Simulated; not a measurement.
## Germanium under uniaxial strain along [110]

How do the gap, the valleys and the masses of Germanium change under stress along [110]? The cell was relaxed beforehand at this level; its volume lies 0.7 % over that of the starting entry.

Method: DFT r2SCAN, spin-orbit coupling, plane waves, PAW; PAW set soft_1.

Report form: the programs' logs are mostly left out.

## Step 1: Starting point

The structure is cubic, space group Fd-3m (No. 227). Conventional cell: a = 5.671 Å, b = 5.671 Å, c = 5.671 Å, α = 90.00°, β = 90.00°, γ = 90.00°. Nearest to Ge lie 4 Ge at 2.46 Å.

## Step 2: Tighter thresholds

The runs that follow take small differences, which need a base closer to rest than an ordinary relaxation gives.

Input file input.yaml:

```yaml
crystal:
  lattice:
    - [0.0, 2.8356555598, 2.8356555598]
    - [2.8356555598, 0.0, 2.8356555598]
    - [2.8356555598, 2.8356555598, 0.0]
  atoms:
    - { symbol: Ge, position: [0.5, 0.5, 0.5] }
    - { symbol: Ge, position: [0.75, 0.75, 0.75] }
kpoints:
  mp_grid: { grid: [8, 8, 8] }
hamiltonian:
  xc: r2scan
  pseudopotentials: { kind: paw_fr, paw: { folder: soft_1 } }
scf:
  occupations: { method: fixed }
output:
  forces: true
  stress: true
  eigenvalues: true
magnetization:
  noncollinear: true
  spin_orbit: true
relax:
  adjacent_minimum: "off"
  f_tol: 0.001
  max_steps: 60
  cell: { stress_tol: 0.01 }
```

Started as:

```bash
> dft run input.yaml --threads 4 --pin off --max-ram 9216MiB --backend cpu --events-out ev --progress --plain --runs-dir out
```

It took 19 s on 4 threads of Intel Xeon at 2.50GHz (Skylake/Cascade Lake), shared host; peak memory 0.69 GiB; 66 s of CPU time.

Little changed from the start: no atom moved by 0.005 Å and no cell edge by 0.1 %.

Numbers from this step:

```
free energy                         : -8600.3568 eV
pressure                            : 0.001873 GPa
energy per atom                     : -4300.1784 eV
volume per atom                     : 22.80 Å³/atom
VBM k                               : 0, 0, 0
CBM k                               : 0, 0, 0
gap on the ground-state mesh        : 0.2814 eV
direct gap on the ground-state mesh : 0.2814 eV
```

## Step 3: Cell, strain +0 %

A self-consistent run at this geometry gives its density, potential and energy.

The unstrained member of the series.

Edit input.yaml of step 2 so:

```diff
@@ -14,3 +14,3 @@
 scf:
-  occupations: { method: fixed }
+  occupations: { method: gaussian, width: 0.02 }
 output:
@@ -22,6 +22 @@
   spin_orbit: true
-relax:
-  adjacent_minimum: "off"
-  f_tol: 0.001
-  max_steps: 60
-  cell: { stress_tol: 0.01 }
```

It took 8.2 s on 4 threads; peak memory 0.65 GiB; 27 s of CPU time.

The pressure is 0.00 GPa.

The run ends at a pressure of 0.00 GPa.

## Step 4: Band edges, strain +0 %

The curvature is taken from levels at small steps around each extremum, in 13 directions and at two step lengths.

input.yaml, the sections that differ from step 3:

```yaml
scf:
  occupations: { method: gaussian, width: 0.01 }
  n_extra_bands: 16
output:
  eigenvalues: true
  eigenstates:
    kpoints:
      - [0.0, 0.0, 0.0]
      - [0.0, 0.003610469, 0.003610469]
      - [0.003610469, 0.0, 0.003610469]
      - [0.003610469, 0.003610469, 0.0]
      - [0.002552987, 0.002552987, 0.005105974]
      - [-0.002552987, 0.002552987, 0.0]
      - [0.002552987, 0.005105974, 0.002552987]
      - [-0.002552987, 0.0, 0.002552987]
      [... 204 more points cut here ...]
checkpoint:
  read: start.run
  write: ck
  compress: false
  write_wavefunctions: false
  write_every: 100000
# crystal, kpoints, hamiltonian, magnetization: as in step 3
```

It took 43 s on 4 threads; peak memory 0.88 GiB.

Principal masses from central differences at 0.008 and 0.03 1/Å; none where several bands meet, where no mass tensor could be fitted or where the gap at the point is too small for a parabola. Band extrema:

| band | point | k1 | k2 | k3 | valleys in the zone | degeneracy | E - E_VBM (eV) | direct gap there (eV) | m1 (m_e) | m2 (m_e) | m3 (m_e) | DOS mass of one valley (m_e) | conductivity mass (m_e) | non-parabolicity (1/eV) |
| --- | --- | --- | --- | --- | --- | --- | --- | --- | --- | --- | --- | --- | --- | --- |
| conduction | Γ | 0 | 0 | 0 | 1 | 2 | 0.2814 | 0.2814 | 0.0162 | 0.0162 | 0.0162 | 0.0162 | 0.0162 | 3 |
| conduction | L | 0 | 0 | -0.5 | 4 | 2 | 0.3479 | 1.824 | 0.0793 | 0.0793 | 1.66 | 0.218 | 0.116 | 0.5 |
| conduction | Γ-X | 0 | 0.4017 | 0.4017 | 6 | 2 | 0.6955 | 3.809 | 0.185 | 0.185 | 0.907 | 0.315 | 0.252 | - |
| valence | Γ | 0 | 0 | 0 | 1 | 4 | 0 | 0.2814 | - | - | - | - | - | - |

The gap is 0.281 eV.

## Step 5: Cell, strain -0.5 %

The strain along the axis is imposed. The two axes across it are adjusted in a few runs until their stresses vanish, with the ions relaxed where symmetry leaves them free; the last run is shown.

The cell differs from the one that the last finished run ended in (c 4.010 → 3.990 Å; other edges change by under 0.2 %).

input.yaml, the sections that differ from step 4:

```yaml
crystal:
  lattice:
    - [-0.0073155594, 2.8287928414, 2.8405315349]
    - [2.8287928414, -0.0073155594, 2.8405315349]
    - [2.821477282, 2.821477282, 0.0]
  atoms:
    - { symbol: Ge, position: [0.5, 0.5, 0.5] }
    - { symbol: Ge, position: [0.75, 0.75, 0.75] }
scf:
  occupations: { method: gaussian, width: 0.02 }
output:
  forces: true
  stress: true
  eigenvalues: true
relax:
  adjacent_minimum: "off"
  f_tol: 0.001
  max_steps: 60
# kpoints, hamiltonian, magnetization: as in step 4
# checkpoint: removed
```

Wall time 67 s (4 threads); peak memory 0.82 GiB; 4.1 min of CPU time.

Hardly anything moved in the relaxation; the energy changed by under 0.2 meV an atom.

With a free strain of +0.02 % and +0.17 %, built into this cell, the stress on the free axes is gone.

## Step 6: Band edges, strain -0.5 %

Input file input.yaml:

```yaml
crystal:
  lattice:
    - [-0.0073155594, 2.8287928414, 2.8405315349]
    - [2.8287928414, -0.0073155594, 2.8405315349]
    - [2.821477282, 2.821477282, 0.0]
  atoms:
    - { symbol: Ge, position: [0.4996819844, 0.4996819844, 0.5003180156] }
    - { symbol: Ge, position: [0.7503180156, 0.7503180156, 0.7496819844] }
kpoints:
  mp_grid: { grid: [8, 8, 8] }
hamiltonian:
  xc: r2scan
  pseudopotentials: { kind: paw_fr, paw: { folder: soft_1 } }
scf:
  occupations: { method: gaussian, width: 0.01 }
  n_extra_bands: 16
output:
  eigenvalues: true
  eigenstates:
    kpoints:
      - [0.0, 0.0, 0.0]
      - [-9.314e-06, 0.003601731, 0.003592416]
      - [0.003601731, -9.314e-06, 0.003592416]
      - [0.003616677, 0.003616677, 0.0]
      - [0.002540222, 0.002540222, 0.005080444]
      - [-0.002553395, 0.002553395, 0.0]
      - [0.002550791, 0.005104185, 0.002540222]
      - [-0.002563963, -1.0569e-05, 0.002540222]
      [... 310 more points cut here ...]
magnetization:
  noncollinear: true
  spin_orbit: true
checkpoint:
  read: start.run
  write: ck
  compress: false
  write_wavefunctions: false
  write_every: 100000
```

Wall time 90 s (4 threads); peak memory 1.1 GiB.

Principal masses from central differences at 0.008 and 0.03 1/Å; none where several bands meet, where no mass tensor could be fitted or where the gap at the point is too small for a parabola; none for the valence maximum, since another band lies close below it and the curvature changes within a few kT or between the two step lengths. Band extrema:

| band | point | k1 | k2 | k3 | valleys in the zone | degeneracy | E - E_VBM (eV) | direct gap there (eV) | m1 (m_e) | m2 (m_e) | m3 (m_e) | DOS mass of one valley (m_e) | conductivity mass (m_e) | non-parabolicity (1/eV) |
| --- | --- | --- | --- | --- | --- | --- | --- | --- | --- | --- | --- | --- | --- | --- |
| conduction | Γ | 0 | 0 | 0 | 1 | 2 | 0.2911 | 0.2911 | 0.0168 | 0.0174 | 0.0184 | 0.0175 | 0.0175 | 2.8 |
| conduction | L | 0 | 0.5 | 0 | 2 | 2 | 0.3668 | 1.849 | 0.0792 | 0.0806 | 1.66 | 0.22 | 0.117 | 0.5 |
| conduction | L | 0 | 0 | 0.5 | 2 | 2 | 0.3106 | 1.824 | 0.0792 | 0.0793 | 1.65 | 0.218 | 0.116 | 0.5 |
| conduction | Γ-X | 0 | 0.403 | 0.403 | 4 | 2 | 0.6586 | 3.816 | 0.185 | 0.186 | 0.904 | 0.315 | 0.252 | - |
| conduction | Γ-X | 0.4042 | 0.4042 | 0 | 2 | 2 | 0.6979 | 3.806 | 0.173 | 0.2 | 0.92 | 0.317 | 0.253 | - |
| valence | Γ | 0 | 0 | 0 | 1 | 2 | 0 | 0.2911 | - | - | - | - | - | - |

The gap is 0.291 eV, +10 meV against the first member of the series.

## Step 7: Cell, strain +0.5 %

The cell differs from the one that the last finished run ended in (c 3.990 → 4.030 Å, α 60.2 → 59.8°, β 60.2 → 59.8°; other edges change by under 0.2 %).

input.yaml, the sections that differ from step 6:

```yaml
crystal:
  lattice:
    - [0.0073155594, 2.8425182782, 2.8307795847]
    - [2.8425182782, 0.0073155594, 2.8307795847]
    - [2.8498338376, 2.8498338376, 0.0]
  atoms:
    - { symbol: Ge, position: [0.5, 0.5, 0.5] }
    - { symbol: Ge, position: [0.75, 0.75, 0.75] }
scf:
  occupations: { method: gaussian, width: 0.02 }
output:
  forces: true
  stress: true
  eigenvalues: true
relax:
  adjacent_minimum: "off"
  f_tol: 0.001
  max_steps: 60
# kpoints, hamiltonian, magnetization: as in step 6
# checkpoint: removed
```

Elapsed: 1.7 min, on 4 threads; peak memory 0.82 GiB.

No atom moved by 0.005 Å in the relaxation.

With a free strain of -0.02 % and -0.17 %, built into this cell, the stress on the free axes is gone.

## Step 8: Band edges, strain +0.5 %

Input file input.yaml:

```yaml
crystal:
  lattice:
    - [0.0073155594, 2.8425182782, 2.8307795847]
    - [2.8425182782, 0.0073155594, 2.8307795847]
    - [2.8498338376, 2.8498338376, 0.0]
  atoms:
    - { symbol: Ge, position: [0.5003079087, 0.5003079087, 0.4996920913] }
    - { symbol: Ge, position: [0.7496920913, 0.7496920913, 0.7503079087] }
kpoints:
  mp_grid: { grid: [8, 8, 8] }
hamiltonian:
  xc: r2scan
  pseudopotentials: { kind: paw_fr, paw: { folder: soft_1 } }
scf:
  occupations: { method: gaussian, width: 0.01 }
  n_extra_bands: 16
output:
  eigenvalues: true
  eigenstates:
    kpoints:
      - [0.0, 0.0, 0.0]
      - [9.314e-06, 0.003619207, 0.003628521]
      - [0.003619207, 9.314e-06, 0.003628521]
      - [0.003604261, 0.003604261, 0.0]
      - [0.002565752, 0.002565752, 0.005131504]
      - [-0.002552579, 0.002552579, 0.0]
      - [0.002555183, 0.005107763, 0.002565752]
      - [-0.002542011, 1.0569e-05, 0.002565752]
      [... 310 more points cut here ...]
magnetization:
  noncollinear: true
  spin_orbit: true
checkpoint:
  read: start.run
  write: ck
  compress: false
  write_wavefunctions: false
  write_every: 100000
```

The job ended after 94 s (4 threads; peak memory 1.1 GiB; 6.1 min of CPU time).

Principal masses from central differences at 0.008 and 0.03 1/Å; none where several bands meet, where no mass tensor could be fitted or where the gap at the point is too small for a parabola; none for the valence maximum, since another band lies close below it and the curvature changes within a few kT or between the two step lengths. Band extrema:

| band | point | k1 | k2 | k3 | valleys in the zone | degeneracy | E - E_VBM (eV) | direct gap there (eV) | m1 (m_e) | m2 (m_e) | m3 (m_e) | DOS mass of one valley (m_e) | conductivity mass (m_e) | non-parabolicity (1/eV) |
| --- | --- | --- | --- | --- | --- | --- | --- | --- | --- | --- | --- | --- | --- | --- |
| conduction | Γ | 0 | 0 | 0 | 1 | 2 | 0.2334 | 0.2334 | 0.014 | 0.0148 | 0.0155 | 0.0148 | 0.0147 | 3.3 |
| conduction | L | 0 | 0.5 | 0 | 2 | 2 | 0.2922 | 1.79 | 0.0781 | 0.0792 | 1.65 | 0.217 | 0.115 | 0.52 |
| conduction | L | 0 | 0 | 0.5 | 2 | 2 | 0.3491 | 1.822 | 0.0792 | 0.0793 | 1.66 | 0.219 | 0.116 | 0.51 |
| conduction | Γ-X | 0 | 0.4033 | 0.4033 | 4 | 2 | 0.6967 | 3.811 | 0.186 | 0.186 | 0.908 | 0.315 | 0.253 | - |
| conduction | Γ-X | 0.4033 | 0.4033 | 0 | 2 | 2 | 0.6537 | 3.774 | 0.175 | 0.2 | 0.913 | 0.317 | 0.254 | - |
| valence | Γ | 0 | 0 | 0 | 1 | 2 | 0 | 0.2334 | - | - | - | - | - | - |

The gap is 0.233 eV, -48 meV against the first member of the series.

## Step 9: Cell, strain -1 %

The cell differs from the one that the last finished run ended in (c 4.030 → 3.970 Å, α 59.8 → 60.3°, β 59.8 → 60.3°; other edges change by under 0.2 %).

input.yaml, the sections that differ from step 8:

```yaml
crystal:
  lattice:
    - [-0.0146311188, 2.821930123, 2.84540751]
    - [2.821930123, -0.0146311188, 2.84540751]
    - [2.8072990042, 2.8072990042, 0.0]
  atoms:
    - { symbol: Ge, position: [0.5, 0.5, 0.5] }
    - { symbol: Ge, position: [0.75, 0.75, 0.75] }
scf:
  occupations: { method: gaussian, width: 0.02 }
output:
  forces: true
  stress: true
  eigenvalues: true
relax:
  adjacent_minimum: "off"
  f_tol: 0.001
  max_steps: 60
# kpoints, hamiltonian, magnetization: as in step 8
# checkpoint: removed
```

The job ended after 99 s (4 threads; peak memory 0.81 GiB).

Hardly anything moved in the relaxation; the energy changed by under 0.2 meV an atom.

With a free strain of +0.03 % and +0.34 %, built into this cell, the stress on the free axes is gone.

## Step 10: Band edges, strain -1 %

Input file input.yaml:

```yaml
crystal:
  lattice:
    - [-0.0146311188, 2.821930123, 2.84540751]
    - [2.821930123, -0.0146311188, 2.84540751]
    - [2.8072990042, 2.8072990042, 0.0]
  atoms:
    - { symbol: Ge, position: [0.4993754236, 0.4993754236, 0.5006245764] }
    - { symbol: Ge, position: [0.7506245764, 0.7506245764, 0.7493754236] }
kpoints:
  mp_grid: { grid: [8, 8, 8] }
hamiltonian:
  xc: r2scan
  pseudopotentials: { kind: paw_fr, paw: { folder: soft_1 } }
scf:
  occupations: { method: gaussian, width: 0.01 }
  n_extra_bands: 16
output:
  eigenvalues: true
  eigenstates:
    kpoints:
      - [0.0, 0.0, 0.0]
      - [-1.8629e-05, 0.003592993, 0.003574364]
      - [0.003592993, -1.8629e-05, 0.003574364]
      - [0.003622885, 0.003622885, 0.0]
      - [0.002527457, 0.002527457, 0.005054914]
      - [-0.002553802, 0.002553802, 0.0]
      - [0.002548594, 0.005102397, 0.002527457]
      - [-0.002574939, -2.1137e-05, 0.002527457]
      [... 310 more points cut here ...]
magnetization:
  noncollinear: true
  spin_orbit: true
checkpoint:
  read: start.run
  write: ck
  compress: false
  write_wavefunctions: false
  write_every: 100000
```

It took 78 s on 4 threads; peak memory 1.1 GiB.

Principal masses from central differences at 0.008 and 0.03 1/Å; none where several bands meet, where no mass tensor could be fitted or where the gap at the point is too small for a parabola; none for the valence maximum, since another band lies close below it and the curvature changes within a few kT or between the two step lengths. Band extrema:

| band | point | k1 | k2 | k3 | valleys in the zone | degeneracy | E - E_VBM (eV) | direct gap there (eV) | m1 (m_e) | m2 (m_e) | m3 (m_e) | DOS mass of one valley (m_e) | conductivity mass (m_e) | non-parabolicity (1/eV) |
| --- | --- | --- | --- | --- | --- | --- | --- | --- | --- | --- | --- | --- | --- | --- |
| conduction | Γ | 0 | 0 | 0 | 1 | 2 | 0.2945 | 0.2945 | 0.0172 | 0.0184 | 0.0204 | 0.0186 | 0.0186 | 2.7 |
| conduction | L | 0 | 0.5 | 0 | 2 | 2 | 0.3804 | 1.864 | 0.0791 | 0.082 | 1.67 | 0.221 | 0.118 | 0.49 |
| conduction | L | 0 | 0 | 0.5 | 2 | 2 | 0.2697 | 1.822 | 0.0792 | 0.0794 | 1.65 | 0.218 | 0.116 | 0.5 |
| conduction | Γ-X | 0 | 0.4029 | 0.4029 | 4 | 2 | 0.6178 | 3.817 | 0.185 | 0.186 | 0.902 | 0.314 | 0.252 | - |
| conduction | Γ-X | 0.4067 | 0.4067 | 0 | 2 | 2 | 0.6924 | 3.792 | 0.162 | 0.219 | 0.961 | 0.324 | 0.254 | - |
| valence | Γ | 0 | 0 | 0 | 1 | 2 | 0 | 0.2945 | - | - | - | - | - | - |

The gap is 0.270 eV, -12 meV against the first member of the series.

## Step 11: Cell, strain +1 %

The cell differs from the one that the last finished run ended in (c 3.970 → 4.050 Å, α 60.3 → 59.7°, β 60.3 → 59.7°; other edges change by under 0.2 %).

input.yaml, the sections that differ from step 10:

```yaml
crystal:
  lattice:
    - [0.0144842452, 2.8495278702, 2.8260095458]
    - [2.8495278702, 0.0144842452, 2.8260095458]
    - [2.8640121154, 2.8640121154, 0.0]
  atoms:
    - { symbol: Ge, position: [0.5, 0.5, 0.5] }
    - { symbol: Ge, position: [0.75, 0.75, 0.75] }
scf:
  occupations: { method: gaussian, width: 0.02 }
output:
  forces: true
  stress: true
  eigenvalues: true
relax:
  adjacent_minimum: "off"
  f_tol: 0.001
  max_steps: 60
# kpoints, hamiltonian, magnetization: as in step 10
# checkpoint: removed
```

Run time: 1.8 min. Hardware: 4 threads; peak memory 0.82 GiB; 6.7 min of CPU time.

With a free strain of -0.02 % and -0.34 %, built into this cell, the stress on the free axes is gone.

## Step 12: Band edges, strain +1 %

Input file input.yaml:

```yaml
crystal:
  lattice:
    - [0.0144842452, 2.8495278702, 2.8260095458]
    - [2.8495278702, 0.0144842452, 2.8260095458]
    - [2.8640121154, 2.8640121154, 0.0]
  atoms:
    - { symbol: Ge, position: [0.5006065495, 0.5006065495, 0.4993934505] }
    - { symbol: Ge, position: [0.7493934505, 0.7493934505, 0.7506065495] }
kpoints:
  mp_grid: { grid: [8, 8, 8] }
hamiltonian:
  xc: r2scan
  pseudopotentials: { kind: paw_fr, paw: { folder: soft_1 } }
scf:
  occupations: { method: gaussian, width: 0.01 }
  n_extra_bands: 16
output:
  eigenvalues: true
  eigenstates:
    kpoints:
      - [0.0, 0.0, 0.0]
      - [1.8442e-05, 0.003628132, 0.003646573]
      - [0.003628132, 1.8442e-05, 0.003646573]
      - [0.003598187, 0.003598187, 0.0]
      - [0.002578517, 0.002578517, 0.005157034]
      - [-0.002552436, 0.002552436, 0.0]
      - [0.002557343, 0.005109779, 0.002578517]
      - [-0.002531262, 2.1174e-05, 0.002578517]
      [... 310 more points cut here ...]
magnetization:
  noncollinear: true
  spin_orbit: true
checkpoint:
  read: start.run
  write: ck
  compress: false
  write_wavefunctions: false
  write_every: 100000
```

Run time: 89 s. Hardware: 4 threads; peak memory 1.1 GiB; 5.8 min of CPU time.

Principal masses from central differences at 0.008 and 0.03 1/Å; none where several bands meet, where no mass tensor could be fitted or where the gap at the point is too small for a parabola; none for the valence maximum, since another band lies close below it and the curvature changes within a few kT or between the two step lengths. Band extrema:

| band | point | k1 | k2 | k3 | valleys in the zone | degeneracy | E - E_VBM (eV) | direct gap there (eV) | m1 (m_e) | m2 (m_e) | m3 (m_e) | DOS mass of one valley (m_e) | conductivity mass (m_e) | non-parabolicity (1/eV) |
| --- | --- | --- | --- | --- | --- | --- | --- | --- | --- | --- | --- | --- | --- | --- |
| conduction | Γ | 0 | 0 | 0 | 1 | 2 | 0.1824 | 0.1824 | 0.0115 | 0.0132 | 0.0146 | 0.013 | 0.013 | 3.8 |
| conduction | L | 0 | 0.5 | 0 | 2 | 2 | 0.2361 | 1.748 | 0.0769 | 0.0791 | 1.64 | 0.215 | 0.114 | 0.53 |
| conduction | L | 0 | 0 | 0.5 | 2 | 2 | 0.3494 | 1.817 | 0.0792 | 0.0792 | 1.66 | 0.219 | 0.116 | 0.52 |
| conduction | Γ-X | 0 | 0.4034 | 0.4034 | 4 | 2 | 0.6985 | 3.808 | 0.186 | 0.186 | 0.91 | 0.316 | 0.253 | - |
| conduction | Γ-X | 0.4046 | 0.4046 | 0 | 2 | 2 | 0.6094 | 3.728 | 0.167 | 0.215 | 0.937 | 0.323 | 0.256 | - |
| valence | Γ | 0 | 0 | 0 | 1 | 2 | 0 | 0.1824 | - | - | - | - | - | - |

The gap is 0.182 eV, -99 meV against the first member of the series.

[end of part 1 of 2]

[Launcher and loader lines and one remark on files are left out of these logs.]

[Logs are printed without paths, hosts, clocks, repeated set-up lines and the standing remarks that a program may print on its own settings, such as how far it seeks lower states.]

[Hosts, paths, dates, database ids (printed as entryN), source tags and the programs' standing remarks are cut or masked in the printed files.]
